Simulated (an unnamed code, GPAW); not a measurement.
Sn2SO sheet (Pm):

```
Sn S O
1.0
     4.76155    0.00000    0.00000
     0.00000    3.64047    0.00000
     0.00000    0.00000   18.63175
Sn S O
2 1 1
Direct
  0.92118 0.00000 0.57350
  0.55662 0.50000 0.42650
  0.30149 0.50000 0.55002
  0.77328 0.00000 0.46398
```

Problem. How large are the leading components of χ(2) far below the gap, by density functional theory with PBE, without spin-orbit coupling?

Solution. By program:

```csv
component,"GPAW, PBE, without local fields, mesh 11×15×1 (nm·pm/V)"
xxx,29.0
xxz,39.8
xyy,22.6
xzz,3.6
```

Sizes are given without sign. The space group Pm has no centre of inversion. A semilocal gap that is too small makes χ(2) too large.

Note: cells built here by substitution need not match a known phase.

Wall times in the study that this comes from, which may hold more runs than are used here (PBE, Sn2SO, 4 atoms), all on 1 thread of Arm Neoverse V2, shared host:

| program | run | k-mesh | cutoff | wall time |
| --- | --- | --- | --- | --- |
| unnamed code | cell relaxation | 5×6×1 | 420 eV | 2 min |

Each time is that of one step. Some steps read the files of earlier runs, which need not all be listed here.

[Logs are printed without paths, hosts, clocks, repeated set-up lines and the standing remarks that a program may print on its own settings, such as how far it seeks lower states.]
